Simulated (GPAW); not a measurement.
# KGeF3 (model structure): convergence and level of theory in optics, part 2 of 2

Settings are changed, step by step, from a base run on KGeF3 (model structure). The structure is a model built here, which may or may not match a known phase. It was built so: All Pb replaced by Ge and Rb replaced by K in the Pm-3m structure of RbPbF3. The cell given below was relaxed beforehand with the unnamed code.

GPAW 26.7.0; DFT, LDA, plane-wave PAW (GPAW data sets), scalar-relativistic, RPA, optical limit.

So far, electronic dielectric constant ε∞, mean over x, y and z (by symmetry where fewer were run): step 4 (dielectric function, RPA) 4.24.

### 7. Bootstrap kernel with scissors of 1 eV (continued)

Level of this step: DFT, LDA, plane-wave PAW (GPAW data sets), scalar-relativistic, linear-response TDDFT with the bootstrap kernel, optical limit (GPAW).

The Im ε has structure finer than the step of the table below, so its rows give means over 0.5 eV, whole bins alone (the curve runs from 0 to 15.0 eV). Peaks (eV: height): base run 1.42: 1.80, 2.24: 3.17, 3.14: 3.00, 3.81: 4.22, 4.61: 2.98, 8.33: 3.06, 9.75: 2.17; bootstrap kernel with scissors of 1 eV 2.39: 3.30, 3.18: 5.58, 3.89: 4.89, 4.75: 5.44, 5.56: 3.39, 9.22: 3.38, 10.66: 2.11.

The runs together. Im ε against photon energy; means over each step:

```csv
photon energy (eV),base run,bootstrap kernel with scissors of 1 eV
0.5,0.0663,0.0302
1.0,0.322,0.0727
1.5,1.19,0.165
2.0,1.54,0.689
2.5,1.58,2.17
3.0,2.63,3.07
3.5,2.62,2.43
4.0,3.27,4.25
4.5,2.52,3.90
5.0,2.49,3.64
5.5,1.53,2.85
6.0,1.37,2.50
6.5,0.646,1.49
7.0,0.728,1.42
7.5,1.25,0.679
8.0,2.12,0.890
8.5,2.57,1.63
9.0,1.62,2.67
9.5,1.70,2.56
10.0,1.43,1.58
10.5,0.811,1.75
11.0,0.954,1.32
11.5,1.09,0.813
12.0,1.45,0.999
12.5,1.45,1.20
13.0,1.39,1.54
13.5,1.29,1.48
14.0,1.07,1.39
14.5,0.996,1.25
```

ε∞ goes from 4.24 to 4.35. Kernel and scissors change together here, so their effects are mixed.

### 8. Long-range kernel, α = 0.1 with scissors of 0.5 eV

A model kernel that shifts strength to the edge, as excitons do.

This step: DFT, LDA, plane-wave PAW (GPAW data sets), scalar-relativistic, linear-response TDDFT with the long-range kernel, α = 0.1, optical limit (GPAW 26.7.0).

File df.py:

```python
from gpaw.response.df import DielectricFunction

df = DielectricFunction('full.gpw', frequencies={'type': 'nonlinear', 'domega0': 0.03, 'omega2': 8},
                        ecut=30,
                        eta=0.15,
                        nbands=41,
                        eshift=0.5,
                        txt='df.txt')
for direction in ['x']:
    df.get_dielectric_function(xc='LR0.1', direction=direction, filename=f'df_{direction}.csv')
```

Launch:

```sh
$ OMP_NUM_THREADS=1 python df.py
```

Numbers of over 12 decimals in the logs are rounded to 6 here.

Output:

```text
Using integrator: PointIntegrator
NonLinearFrequencyDescriptor(from 0.000 to 52.232 eV, 471 points)
Nonperiodic BCs:  [False False False]
Using integrator: PointIntegrator
NonLinearFrequencyDescriptor(from 0.000 to 52.232 eV, 471 points)
Nonperiodic BCs:  [False False False]

Calculating chi0 body with:
    Ground state adapter containing:
    Number of spins: 1
    Number of kpoints: 216
    Number of irreducible kpoints: 20
    Number of completely occupied states: 17
    Number of partially occupied states: 17

    Linear response parametrization:
    q_c: [0.0, 0.0, 0.0]
[...]
Calculating chi0 optical extensions with:
    Ground state adapter containing:
    Number of spins: 1
    Number of kpoints: 216
    Number of irreducible kpoints: 20
    Number of completely occupied states: 17
    Number of partially occupied states: 17

    Linear response parametrization:
    Number of frequency points: 471
    Planewave cutoff: 30.0
    Number of bands: 41
    Number of planewaves: 27
    Broadening (eta): 0.15
Integrating chi0 head and wings.

Symmetries of q_c:
    Direct symmetries (Uq -> q): 48
    Indirect symmetries (TUq -> q): 0
In total 48 allowed symmetries.

20 groups of equivalent kpoints. 90.740741% reduction.

Integral kind: spectral function wings
```

Hardware: 1 thread of Arm Neoverse N1, shared host.

Numbers from this step:

- electronic dielectric constant ε∞, mean over x, y and z (by symmetry where fewer were run): 3.956

The Im ε has structure finer than the step of the table below, so its rows give means over 0.5 eV, whole bins alone (the curve runs from 0 to 15.0 eV). Peaks (eV: height): base run 1.42: 1.80, 2.24: 3.17, 3.14: 3.00, 3.81: 4.22, 4.61: 2.98, 8.33: 3.06, 9.75: 2.17; long-range kernel, α = 0.1 with scissors of 0.5 eV 1.91: 1.90, 2.74: 3.34, 3.64: 3.14, 4.29: 4.41, 5.08: 3.02, 8.83: 3.10, 10.24: 2.18.

The runs together. The Im ε by photon energy; means over each step:

| photon energy (eV) | base run | long-range kernel, α = 0.1 with scissors of 0.5 eV |
| --- | --- | --- |
| 0.5 | 0.0663 | 0.0327 |
| 1.0 | 0.322 | 0.0895 |
| 1.5 | 1.19 | 0.357 |
| 2.0 | 1.54 | 1.27 |
| 2.5 | 1.58 | 1.65 |
| 3.0 | 2.63 | 1.66 |
| 3.5 | 2.62 | 2.77 |
| 4.0 | 3.27 | 2.74 |
| 4.5 | 2.52 | 3.35 |
| 5.0 | 2.49 | 2.57 |
| 5.5 | 1.53 | 2.52 |
| 6.0 | 1.37 | 1.54 |
| 6.5 | 0.646 | 1.39 |
| 7.0 | 0.728 | 0.652 |
| 7.5 | 1.25 | 0.745 |
| 8.0 | 2.12 | 1.29 |
| 8.5 | 2.57 | 2.18 |
| 9.0 | 1.62 | 2.58 |
| 9.5 | 1.70 | 1.62 |
| 10.0 | 1.43 | 1.71 |
| 10.5 | 0.811 | 1.43 |
| 11.0 | 0.954 | 0.812 |
| 11.5 | 1.09 | 0.960 |
| 12.0 | 1.45 | 1.10 |
| 12.5 | 1.45 | 1.46 |
| 13.0 | 1.39 | 1.46 |
| 13.5 | 1.29 | 1.39 |
| 14.0 | 1.07 | 1.29 |
| 14.5 | 0.996 | 1.07 |

ε∞ goes from 4.24 to 3.96. Kernel and scissors change together here, so their effects are mixed.

### 9. Runs side by side

The runs compared:

```csv
no.,run,"electronic dielectric constant ε∞, mean over x, y and z (by symmetry where fewer were run)"
1,"dielectric function, RPA",4.243
2,"local-field cutoff, 100 eV",4.103
3,tetrahedron sum,4.033
4,bootstrap kernel with scissors of 1 eV,4.348
5,"long-range kernel, α = 0.1 with scissors of 0.5 eV",3.956
```

### 10. Results

- electronic dielectric constant ε∞, mean over x, y and z (by symmetry where fewer were run) (RPA): 4.24

ε∞ moves most in “long-range kernel, α = 0.1 with scissors of 0.5 eV” (-7 %), “tetrahedron sum” (-5 %) and “local-field cutoff, 100 eV” (-3 %). On the mesh the gap is 1.42 eV and the least direct gap 1.42 eV. Across the runs of step 9 the electronic dielectric constant ε∞, mean over x, y and z (by symmetry where fewer were run) runs from 3.96 (long-range kernel, α = 0.1 with scissors of 0.5 eV) to 4.35 (bootstrap kernel with scissors of 1 eV). In the base spectrum excitons and phonon-assisted transitions are missing; LDA gaps are as a rule too small, which pulls the onset down and ε∞ up. Long-range and bootstrap kernels model the attraction of electron and hole only roughly. In this version of GPAW the matrix elements of the optical limit are incomplete, which can lower ε − 1 by up to a tenth where first-row anions or d states rule, and shift it by more in d metals. In the base run the sum runs over mesh points 0.24 Å⁻¹ apart with no interpolation, so peaks are partly noise of the mesh and static values carry its error.

[Machine, clock and banner lines and Python warnings are left out of the logs.]

[Logs are printed without paths, hosts, clocks, repeated set-up lines and the standing remarks that a program may print on its own settings, such as how far it seeks lower states.]

[Hosts, paths, dates, database ids (printed as entryN), source tags and the programs' standing remarks are cut or masked in the printed files.]
